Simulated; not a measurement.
# Optical spectrum of HfTe2 (model structure), level by level

Settings are changed, step by step, from a base run on HfTe2 (model structure). The structure is a model built here, which may or may not match a known phase.

Program: an electronic-structure code. Level of theory: DFT, PBE, plane-wave PAW, default files, scalar-relativistic, independent-particle optical response without local fields. Results are calculated unless marked as measured.

### 1. Set-up

The cell holds 3 atoms: 1 Hf and 2 Te. Cell: a = 3.894 Å, b = 3.894 Å, c = 30.842 Å, α = 90.0°, β = 90.0°, γ = 60.0°. All Ti replaced by Hf in a single layer of TiTe2. Vacuum lies along c. The height across the vacuum is the one that the program set for its solve, not the one typed.

### 2. Relaxation

The structure was built or cut out here, so it is relaxed before any spectrum is computed.

This step: DFT, PBE, plane-wave PAW, default files, scalar-relativistic, relaxation.

input.yaml

```yaml
crystal:
  lattice:
    - [3.89394839, 0.0, 0.0]
    - [1.9469742, 3.37225823, 0.0]
    - [0.0, 0.0, 19.4153488]
  atoms:
    - { symbol: Hf, position: [0.33333333, 0.33333333, 0.5] }
    - { symbol: Te, position: [0.0, 0.0, 0.59067824] }
    - { symbol: Te, position: [0.66666667, 0.66666667, 0.40932176] }
  periodic: [true, true, false]
kpoints:
  mp_grid: { grid: [8, 8, 1] }
scf:
  occupations: { method: fermi_dirac, width: 0.05 }
hamiltonian:
  xc: pbe
  pseudopotentials: { kind: paw }
output:
  forces: true
  stress: true
relax:
  f_tol: 0.02
  max_steps: 50
  cell: {}
```

Started as:

```console
dft run input.yaml --threads 4 --pin off --max-ram 8192MiB --backend cpu --events-out ev --progress --plain --runs-dir out
```

Numbers of over 12 decimals in the logs are rounded to 6 here.

The log of the run:

```text
[...]
F+E_penalty+E_count = -29683.73572680 eV   max|allowed force component| = 3.905e-3 eV/Å   (the final SCF, on the basis selected at the relaxed cell)
  cell:  # Å, volume = 422.1954 Å³
    - [3.975747, -2.947392452085893e-9, 0]
    - [1.987874, 3.443098, 0]
    - [0, 0, 30.842199]
  atoms:
    - { symbol: Hf, position: [0.333333, 0.333333, 0.314753] }
    - { symbol: Te, position: [0, -1.0920246168933553e-19, 0.372208] }
    - { symbol: Te, position: [0.666667, 0.666667, 0.257298] }
[key lines of the parts left out:]
SCF converged after 7 iterations
Free energy (F): -29683.735727 eV
Fermi energy:    -4.758089 eV
P = ½ c Tr σ = 0.0406 N/m
```

The job ended after 11 s (4 threads of Arm Neoverse V2, shared host; peak memory 0.81 GiB; 43 s of CPU time).

With the open boundary the program solves in a cell lengthened to 30.8 Å along the normal; volumes below are of that cell.

Step by step:

| step | energy less that of the first step (eV) | largest force component (eV/Å) | volume (Å³) |
| --- | --- | --- | --- |
| 1 | 0.0000 | 0.4459 | 405.00 |
| 2 | 0.0155 | 0.6962 | 417.41 |
| 3 | -0.0404 | 0.0184 | 415.17 |
| 4 | -0.0447 | 0.0037 | 422.20 |
| 5* | -0.0454 | 0.0039 | 422.20 |

Relaxation steps marked * repeat the geometry before them on a plane-wave basis chosen anew for their cell, so energy and pressure can jump there. Relaxation step 2 was tried and not accepted.

The run keeps the 12 symmetry operations that it works with, so distortions that break them were not tested.

```
cell as run  before  after  change
      a (Å)   3.894  3.976  +2.1 %
      b (Å)   3.894  3.976  +2.1 %
```

The atoms that moved most (Å, along periodic axes as changes of fractional coordinates times the final cell, across vacuum about the mean position):

```
atom     dx     dy      dz  length
 Te2  0.000  0.000   0.011   0.011
 Te3  0.000  0.000  -0.011   0.011
```

Final coordinates:

```
Hf Te
1.0
     3.97575    0.00000    0.00000
     1.98787    3.44310    0.00000
     0.00000    0.00000   30.84220
Hf Te
1 2
Cartesian
  1.9879 1.1477 9.7077
  0.0000 0.0000 11.4797
  3.9757 2.2954 7.9356
```

The relaxation ends with a largest force component of 0.0039 eV/Å.

### 3. Spectrum

With the density converged, the vertical transitions are summed over the zone.

This step: DFT, PBE, plane-wave PAW, default files, scalar-relativistic, independent-particle optical response without local fields.

input.yaml

```yaml
crystal:
  lattice:
    - [3.9757471343, -2.9e-09, 0.0]
    - [1.9878735697, 3.4430980158, 0.0]
    - [0.0, 0.0, 18.54]
  atoms:
    - { symbol: Hf, position: [0.3333333333, 0.3333333333, 0.5] }
    - { symbol: Te, position: [0.0, 0.0, 0.595579289] }
    - { symbol: Te, position: [0.6666666667, 0.6666666667, 0.404420711] }
kpoints:
  mp_grid: { grid: [10, 10, 1] }
scf:
  occupations: { method: fermi_dirac, width: 0.1 }
hamiltonian:
  xc: pbe
  pseudopotentials: { kind: paw }
output:
  optics:
    e_range: [0, 12]
    de: 0.05
    sigma: 0.15
    drude_damping: 0.1
    nscf_kmesh: { grid: [18, 18, 1] }
    bands: { spectra_wanted_up_to: 12 }
```

The log of the run:

```text
[...]
Crystal: 3 atoms, lattice volume = 253.792 Å³
Basis set: ecut = 420 eV, 5029 PW (Γ)
Bands: 35, of which v1, the nominal top of the filled ones, is band 29 counted from 1 (28 counted from 0)
[...]
k-points: 14 of 100
[...]
SCF 1 converged in 10 iterations: F = -29683.746005 eV  dr2 = 1.77e-12
[...]
SCF converged after 10 iterations
Free energy (F): -29683.746005 eV
[...]
Fermi energy:    0.937197 eV
[...]
(head of the table of spectra)
# intraband_term = drude
# n_periodic_directions = 2
# eps1_interband_at_0(xx yy zz xy xz yz) = 16.833426 16.833426 3.967298 -0.000000 -0.000000 0.000000
# eps1_interband_at_0_completed(xx yy zz) = 16.868228 16.868228 4.001868
# k_sum = mesh_cells
# eps2_relative_error = 0.0008
# drude_weight_relative_error = 0.0069
# eps1_interband_at_0_relative_error = 0.0037
# f_sum_interband_n_eff(xx yy zz) = 27.123454 27.123454 27.554959
# f_sum_interband_n_eff_momentum_only(xx yy zz) = 19.845958 19.845958 20.204976
# fermi_ev = 0.963808
# fermi_mp_grid = 18 18 1
# fermi_mp_shift = 0 0 0
# occupation_method = fermi_dirac
# smearing_width_ev = 1e-1
# drude_damping_ev = 1e-1
# drude_plasma_energy_squared_ev2(xx yy zz xy xz yz) = 2.626276 2.626276 0.000000 0.000000 0.000000 0.000000
# drude_plasma_energy_ev(xx yy zz) = 1.620579 1.620579 0.000000
# f_sum_intraband_n_eff(xx yy zz) = 0.483397 0.483397 0.000000
# f_sum_n_eff(xx yy zz) = 27.606850 27.606850 27.554959 of n_electrons = 58.000000
```

The job ended after 72 s (4 threads; peak memory 1.5 GiB).

This step gave:

```
strongest absorbance peak                           : 4.275 eV
peak absorbance                                     : 20.42 %
bands summed                                        : 82
spectra valid up to                                 : 18.47 eV
program's estimate of the k-sum error in Im epsilon : 0.08 %
electrons in the f-sum                              : 27.61
```

The absorbance of the free sheet, E ∥ x or y by photon energy; read off at these points:

```
photon energy (eV)  absorbance of the free sheet, E ∥ x or y (%)
             0.500                                          1.87
             0.750                                          1.42
             1.000                                          6.78
             1.250                                          18.7
             1.500                                          10.2
             1.750                                          5.35
             2.000                                          3.40
             2.250                                          2.68
             2.500                                          3.16
             2.750                                          3.92
             3.000                                          4.17
             3.250                                          4.46
             3.500                                          6.87
             3.750                                          8.30
             4.000                                          8.88
             4.250                                          20.3
             4.500                                          13.7
             4.750                                          12.6
             5.000                                          14.7
             5.250                                          16.7
             5.300                                          16.8
             5.500                                          12.8
             5.750                                          14.7
             5.850                                          15.5
             6.000                                          14.3
             6.250                                          9.79
             6.500                                          9.92
             6.750                                          11.4
             7.000                                          11.7
             7.150                                          12.4
             7.250                                          11.8
             7.500                                          10.7
             7.750                                          12.3
             8.000                                          11.1
             8.250                                          9.25
             8.500                                          9.12
             8.750                                          9.41
             9.000                                          7.97
             9.250                                          9.34
             9.500                                          9.54
             9.750                                          8.88
            10.000                                          6.90
            10.250                                          6.57
            10.500                                          6.78
            10.750                                          5.89
            11.000                                          5.88
            11.250                                          5.36
            11.500                                          5.43
            11.750                                          5.52
            12.000                                          4.75
```

The most distinct maxima of the absorbance of the free sheet, E ∥ x or y lie at 1.25, 4.25, 5.30, 5.85 and 7.15 eV, the highest at 4.25 eV.

### 4. Functional PBEsol

Another local or semilocal functional on the same cell shows how much of the result is the choice of functional.

This step: DFT, PBEsol, plane-wave PAW, default files, scalar-relativistic, independent-particle optical response without local fields.

input.yaml, as its differences from that of step 3:

```diff
@@ -14,3 +14,3 @@
 hamiltonian:
-  xc: pbe
+  xc: pbesol
   pseudopotentials: { kind: paw }
```

The log of the run:

```text
[...]
Crystal: 3 atoms, lattice volume = 253.792 Å³
Basis set: ecut = 420 eV, 5029 PW (Γ)
Bands: 35, of which v1, the nominal top of the filled ones, is band 29 counted from 1 (28 counted from 0)
[...]
k-points: 14 of 100
[...]
SCF 1 converged in 10 iterations: F = -29403.341743 eV  dr2 = 9.16e-13
[...]
SCF converged after 10 iterations
Free energy (F): -29403.341743 eV
[...]
Fermi energy:    0.832845 eV
[...]
(head of the table of spectra)
# intraband_term = drude
# n_periodic_directions = 2
[...]
# eps1_interband_at_0_completed(xx yy zz) = 17.025867 17.025867 4.020754
# k_sum = mesh_cells
# eps2_relative_error = 0.0008
# drude_weight_relative_error = 0.0063
# eps1_interband_at_0_relative_error = 0.0037
# f_sum_interband_n_eff(xx yy zz) = 26.926128 26.926128 27.394534
# f_sum_interband_n_eff_momentum_only(xx yy zz) = 19.772615 19.772615 20.174014
# fermi_ev = 0.860339
# fermi_mp_grid = 18 18 1
# fermi_mp_shift = 0 0 0
# occupation_method = fermi_dirac
# smearing_width_ev = 1e-1
# drude_damping_ev = 1e-1
[...]
# drude_plasma_energy_ev(xx yy zz) = 1.682914 1.682914 0.000000
# f_sum_intraband_n_eff(xx yy zz) = 0.521299 0.521299 0.000000
# f_sum_n_eff(xx yy zz) = 27.447428 27.447428 27.394534 of n_electrons = 58.000000
```

Wall time 71 s (4 threads); peak memory 1.5 GiB; 4.5 min of CPU time.

Numbers from this step:

| Quantity | Value |
| --- | --- |
| strongest absorbance peak | 4.253 eV |
| peak absorbance | 20.31 % |
| bands summed | 81 |
| spectra valid up to | 18.30 eV |
| electrons in the f-sum | 27.45 |

The runs together. The absorbance of the free sheet by photon energy; read off at these points:

```
photon energy (eV)  base run (%)  functional PBEsol (%)
             0.500          1.87                   2.12
             0.750          1.42                   1.58
             1.000          6.78                   8.40
             1.200          17.9                   18.5
             1.250          18.7                   18.5
             1.500          10.2                   9.28
             1.750          5.35                   4.92
             2.000          3.40                   3.21
             2.250          2.68                   2.69
             2.500          3.16                   3.29
             2.750          3.92                   4.06
             3.000          4.17                   4.17
             3.250          4.46                   4.69
             3.500          6.87                   7.28
             3.750          8.30                   7.94
             4.000          8.88                   9.57
             4.250          20.3                   20.3
             4.500          13.7                   13.5
             4.750          12.6                   12.7
             5.000          14.7                   14.8
             5.250          16.7                   16.8
             5.300          16.8                   16.8
             5.500          12.8                   12.5
             5.750          14.7                   15.1
             5.850          15.5                   15.7
             6.000          14.3                   14.4
             6.250          9.79                   9.66
             6.500          9.92                   10.0
             6.750          11.4                   11.6
             7.000          11.7                   11.7
             7.150          12.4                   12.5
             7.250          11.8                   11.8
             7.500          10.7                   10.7
             7.750          12.3                   12.0
             8.000          11.1                   10.8
             8.250          9.25                   9.02
             8.500          9.12                   9.08
             8.750          9.41                   9.62
             9.000          7.97                   7.77
             9.250          9.34                   9.20
             9.500          9.54                   9.23
             9.750          8.88                   8.64
            10.000          6.90                   6.69
            10.250          6.57                   6.43
            10.500          6.78                   6.51
            10.750          5.89                   5.73
            11.000          5.88                   5.74
            11.250          5.36                   5.34
            11.500          5.43                   5.30
            11.750          5.52                   5.38
            12.000          4.75                   4.76
```

The strongest peak goes from 4.27 to 4.25 eV, at about the same cost.

### 5. Another setting tried

In this try the input is made faulty on purpose, to show what that does.

This step: DFT, PBE, plane-wave PAW, default files, scalar-relativistic, independent-particle optical response without local fields.

input.yaml, as its differences from that of step 4:

```diff
@@ -13,4 +13,5 @@
   occupations: { method: fermi_dirac, width: 0.1 }
+  max_iter: 60
 hamiltonian:
-  xc: pbesol
+  xc: pbe
   pseudopotentials: { kind: paw }
@@ -20,3 +21,3 @@
     de: 0.05
-    sigma: 0.15
+    sigma: "0.1 ev"
     drude_damping: 0.1
```

The log of the run:

```text
Error: YAML parse error: error: line 22 column 12: unknown unit factor `ev` — a unit is read by its exact case: `eV` is a unit here, `ev` is not
  --> <input>:22:12
   |
20 |     e_range: [0, 12]
21 |     de: 0.05
22 |     sigma: "0.1 ev"
   |            ^ unknown unit factor `ev` — a unit is read by its exact case: `eV` is a unit here, `ev` is not
23 |     drude_damping: 0.1
24 |     nscf_kmesh: { grid: [18, 18, 1] }
   |
```

Run time: 0.02 s. Hardware: 4 threads; peak memory 0.023 GiB.

The run ended with an error.

The program's message: “Error: YAML parse error: error: line 22 column 12: unknown unit factor `ev` — a unit is read by its exact case: `eV` is a unit here, `ev` is not”

The change that led to it: output.optics.sigma = "0.1 ev".

The cure is to go back to the base run's input.

### 6. Line width, 0.03 eV

Only the lines' width or shape changes, not the transitions.

input.yaml, as its differences from that of step 5:

```diff
@@ -13,3 +13,2 @@
   occupations: { method: fermi_dirac, width: 0.1 }
-  max_iter: 60
 hamiltonian:
@@ -21,3 +20,3 @@
     de: 0.05
-    sigma: "0.1 ev"
+    sigma: 0.03
     drude_damping: 0.1
```

The log of the run:

```text
[...]
Crystal: 3 atoms, lattice volume = 253.792 Å³
Basis set: ecut = 420 eV, 5029 PW (Γ)
Bands: 35, of which v1, the nominal top of the filled ones, is band 29 counted from 1 (28 counted from 0)
[...]
k-points: 14 of 100
[...]
SCF 1 converged in 10 iterations: F = -29683.746005 eV  dr2 = 1.77e-12
[...]
SCF converged after 10 iterations
Free energy (F): -29683.746005 eV
[...]
Fermi energy:    0.937197 eV
[...]
(head of the table of spectra)
# intraband_term = drude
# n_periodic_directions = 2
[...]
# eps1_interband_at_0_completed(xx yy zz) = 18.037144 18.037144 3.999046
# k_sum = mesh_cells
# eps2_relative_error = 0.0035
# drude_weight_relative_error = 0.0070
# eps1_interband_at_0_relative_error = 0.0037
# f_sum_interband_n_eff(xx yy zz) = 26.735916 26.735916 27.175283
# f_sum_interband_n_eff_momentum_only(xx yy zz) = 19.738351 19.738351 20.114509
# fermi_ev = 0.963804
# fermi_mp_grid = 18 18 1
# fermi_mp_shift = 0 0 0
# occupation_method = fermi_dirac
# smearing_width_ev = 1e-1
# drude_damping_ev = 1e-1
[...]
# drude_plasma_energy_ev(xx yy zz) = 1.620558 1.620558 0.000000
# f_sum_intraband_n_eff(xx yy zz) = 0.483384 0.483384 0.000000
# f_sum_n_eff(xx yy zz) = 27.219300 27.219300 27.175283 of n_electrons = 58.000000
```

It took 75 s on 4 threads; peak memory 1.4 GiB; 4.7 min of CPU time.

Numbers from this step:

```
strongest absorbance peak                           : 4.251 eV
peak absorbance                                     : 28.05 %
bands summed                                        : 80
spectra valid up to                                 : 18.17 eV
program's estimate of the k-sum error in Im epsilon : 0.35 %
electrons in the f-sum                              : 27.22
```

The absorbance of the free sheet has structure finer than the step of the table below, so its rows give means over 0.5 eV, whole bins alone (the curve runs from 0.3 to 12 eV). Peaks (eV: height): base run 1.25: 18.7, 4.25: 20.3, 5.30: 16.8, 5.85: 15.5, 7.15: 12.4; line width, 0.03 eV 1.25: 25.5, 3.70: 11.2, 4.25: 28.0, 5.35: 19.5, 5.80: 18.2, 7.20: 14.8, 7.90: 12.9.

The runs together. Absorbance of the free sheet against photon energy; means over each step:

```csv
photon energy (eV),base run (%),"line width, 0.03 eV (%)"
1.0,8.48,8.57
1.5,11.2,10.8
2.0,3.58,3.41
2.5,3.20,3.17
3.0,4.16,4.14
3.5,6.78,7.03
4.0,11.3,10.7
4.5,15.1,14.9
5.0,14.7,14.6
5.5,14.2,13.9
6.0,13.6,13.9
6.5,10.2,10.1
7.0,11.8,12.0
7.5,11.2,10.9
8.0,11.0,11.0
8.5,9.19,9.10
9.0,8.61,8.57
9.5,9.47,9.66
10.0,7.18,6.99
10.5,6.58,6.69
11.0,5.75,5.73
11.5,5.42,5.41
```

The strongest peak goes from 4.27 to 4.25 eV, at about the same cost.

(Part 1 of 2 ends here.)

[Logs are printed without paths, hosts, clocks, repeated set-up lines and the standing remarks that a program may print on its own settings, such as how far it seeks lower states.]

[Hosts, paths, dates, database ids (printed as entryN), source tags and the programs' standing remarks are cut or masked in the printed files.]
